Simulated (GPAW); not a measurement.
# The bulk plasmon of 2H-SiC: energy and dispersion from electron density and dielectric constant

## Problem

Fast electrons passing through a thin specimen lose energy to the collective oscillation of its valence electrons. An electron microscopist who wants to recognise SiC by this loss needs to know where the peak lies, and how far it shifts when electrons scattered through larger angles are collected. The crystal here is the wurtzite form of SiC, the 2H polytype.

| quantity | symbol | value | unit | origin |
| --- | --- | --- | --- | --- |
| volume of the cell | V | 41.36 | Å³ | from the cell |
| valence electrons in the cell: 2 Si × 4 + 2 C × 4 | N | 16 | – | counted from the periodic table |
| origin of the cell | cell | measured (diffraction) | – | structure |
| k-point mesh of the calculation | k | 12×12×6 | – | setting of the run |
| cutoff for local fields | E_LF | 50 | eV | setting of the run |
| broadening | η | 0.15 | eV | setting of the run |
| smallest momentum transfer computed | q_1 | 0.1966 | 1/Å | set by the mesh and the cell |
| static electronic dielectric constant along q, RPA with local fields | ε_∞ | 6.727 | – | computed [1] |
| highest computed band above the Fermi level | E_top | 33.3 | eV | computed [2] |
| width of the computed loss peak at six tenths of its height | w | 4.6 | eV | computed [2] |

[1] Computed: GPAW 26.7.0, DFT, LDA, plane-wave PAW (GPAW data sets), scalar-relativistic, linear-response TDDFT, optical limit.

[2] Computed: GPAW 26.7.0, DFT, LDA, plane-wave PAW (GPAW data sets), scalar-relativistic, linear-response TDDFT, finite momentum transfer.

Constants: ħ^2/2m_0 = 3.81 eV Å²; e^2/4πε_0 = 14.4 eV Å; a_B = 0.52918 Å.

(a) Find the plasma energy the valence electrons would have if they were free.

(b) The electrons are bound. Use the static dielectric constant to find one effective resonance energy, and from it the plasmon energy at q = 0.

(c) How does the energy rise with momentum transfer, what is it at q₁, and beyond which q does the mode break up into electron-hole pairs?

(d) Compare the result with the maximum of a computed loss function. Can a different distribution of the absorption explain the difference?

## Solution

### Free valence electrons

Free electrons follow an oscillating field without a restoring force, which gives ε(ω) = 1 − ω_p²/ω². The loss function −Im(1/ε) peaks where ε = 0, at ω = ω_p. Only the valence electrons are counted, since the core electrons are bound too tightly to take part.

n = N/V = 16/41.36 Å³ = 0.3868 Å⁻³

(ħω_p)² = 8πn · (e²/4πε₀) · (ħ²/2m₀)

ħω_p = √(9.721 Å⁻³ × 14.4 eV Å × 3.81 eV Å²) = 23.09 eV

The energy varies as V^(−1/2), so an error of 1 % in the cell volume would move it by only about 0.1 eV.

### Binding, fixed by the static limit

Now let all valence electrons share one resonance energy E_P:

ε(E) = 1 + (ħω_p)²/(E_P² − E²)

At E = 0 this must equal ε∞, which fixes E_P:

E_P = ħω_p/√(ε∞ − 1) = 23.09 eV/√(6.727 − 1) = 9.649 eV

This is a mean absorption energy (the Penn gap), not the band gap. The zero of ε lies at

E_pl(0) = √((ħω_p)² + E_P²) = √(23.09² + 9.649²) eV = 25.03 eV

The dielectric constant has little leverage. An error of 10 % in ε∞ moves E_pl(0) by about 0.2 eV, and even an infinite ε∞ would only bring it down to ħω_p.

### Dispersion and decay into pairs

For the dispersion the electrons are treated as a free gas again. Its Lindhard function, expanded for small q, gives ω² = ω_p² + (3/5)v_F²q². Taking the square root to first order in q² yields

E_pl(q) = E_pl(0) + α ħ²q²/m₀, with α = 3E_F/(5ħω_p)

The numbers follow from the density:

k_F = (3π²n)^(1/3) = (3π² × 0.3868 Å⁻³)^(1/3) = 2.254 Å⁻¹

E_F = (ħ²/2m₀)k_F² = 3.81 eV Å² × (2.254 Å⁻¹)² = 19.36 eV

α = 3 × 19.36/(5 × 23.09) = 0.503

E_pl(q₁) = 25.03 eV + 3.833 eV Å² × (0.1966 Å⁻¹)² = 25.18 eV

The coefficient 3.833 eV Å² is 2α(ħ²/2m₀). The density parameter shows how far the free-gas treatment can be trusted:

r_s = (3/4πn)^(1/3)/a_B = (0.6172 Å³)^(1/3)/0.52918 Å = 1.61

The random-phase approximation (RPA) behind the Lindhard function is exact only for r_s ≪ 1. Exchange and correlation, which it omits, lower α.

The mode can decay into free-electron pairs once it meets the upper edge of their spectrum, (ħ²/2m₀)(q² + 2k_F q). Because α is almost exactly 1/2, the q² terms of the plasmon and of this edge nearly cancel. Starting from the free-electron energy, what remains is

q_c ≈ ω_p/v_F = ħω_p/(2(ħ²/2m₀)k_F) = 23.09/(2 × 3.81 × 2.254) Å⁻¹ = 1.34 Å⁻¹

This is an order-of-magnitude limit, since the small-q expansion is being stretched to its end.

### Against the computed loss function

The reference is a calculation, not a measured spectrum: the maximum of the smoothed RPA loss function with local fields, built on LDA bands. It is taken at q₁ alone. The same calculation also covers larger momentum transfers, but their peaks are left out here. The table therefore tests the position of the peak, not its dispersion.

| quantity | model | reference value | unit | model less reference |
| --- | --- | --- | --- | --- |
| plasmon energy at the smallest q, against the maximum of the smoothed loss function (RPA with local fields) | 25.18 | 21.8 (a) | eV | +3.38 (+15.5 %) |
| free-electron value alone | 23.09 | 21.8 (a) | eV | +1.3 (+5.9 %) |

(a) Full calculation, as in [2].

The estimate is 3.38 eV too high. The computed peak is 4.6 eV wide at six tenths of its height, so its maximum is fixed only to a fraction of that width, perhaps 1 eV. The miss is larger than this doubt.

### Absorption above the plasmon

Damping is the first suspect. Adding −iγE to the denominator of the one-resonance model gives

−Im(1/ε) = (ħω_p)² γE/[(E_pl² − E²)² + γ²E²]

For small γ the maximum lies at E² ≈ E_pl² − γ²/4. With γ of 5 to 6 eV, as the width of the computed peak suggests, the peak moves down by less than 0.2 eV.

The second suspect is the single resonance. Spread the absorption over energies E_j with weights f_j that add up to one. The condition ε = 0 becomes

Σ f_j/(E² − E_j²) = 1/(ħω_p)²

and the static limit fixes the average of 1/E_j² at 1/E_P². As long as every E_j lies below E, the term 1/(E² − E_j²) is a convex function of 1/E_j². Its average is then at least its value at the average, so E² ≥ (ħω_p)² + E_P². Spreading the absorption below the plasmon can therefore only raise the estimate. Within this undamped model, a lower peak requires some of the strength to lie above it.

The amount can be judged roughly. If a fraction s lies so high that it affects neither ε∞ nor the zero, (ħω_p)² and E_P² both shrink by the factor 1 − s, and E_pl varies as √(1 − s). The miss then corresponds to s of about a quarter. Strength just above the peak pulls it down more effectively, so less would suffice.

Such absorption would also explain why the free-electron value comes closer. It leaves out the binding, which raises the energy, and the high-lying absorption, which lowers it, and the two errors partly cancel.

For the microscopist, the computed peak near 22 eV is the better guide to the position, because it includes the transitions between the actual bands, though no measured spectrum tests it here. How far the peak shifts at larger angles remains an untested estimate. The free-gas model gives an upward shift of about 3.8 eV Å² × q². At q₁ this is only 0.15 eV, far less than the doubt about the computed maximum, so the comparison there cannot confirm it. In the crystal, transitions between bands broaden the peak even far below q_c.

### The next calculation

The dispersion can be tested without a new run, by following the loss peak through the larger momentum transfers already computed. These all lie below q_c, so they can test the rise of the energy but not the limit where the mode breaks up. The next new calculation would be time-dependent density-functional theory with an exchange-correlation kernel and more empty bands. The kernel would lower the dispersion coefficient. The added bands, which now end 33.3 eV above the Fermi level, would move the peak slightly down and so widen the gap to the one-resonance estimate.

Wall times in the study that this comes from, which may hold more runs than are used here (GPAW, LDA, SiC, 4 atoms, cutoff 500 eV), all on 1 thread of Arm Neoverse V2, shared host:

| run | k-mesh | local-field cutoff | wall time |
| --- | --- | --- | --- |
| SCF | 9×9×5 | – | 9.3 s |
| states at fixed density | 12×12×6 | – | 77 s |
| dielectric function | 12×12×6 | 50 eV | 8.1 s |
| loss spectrum | 12×12×6 | 50 eV | 65 s |

Each time is that of one step. Some steps read the files of earlier runs, which need not all be listed here.

[Starting structures of one or more of these runs were taken from the Crystallography Open Database.]
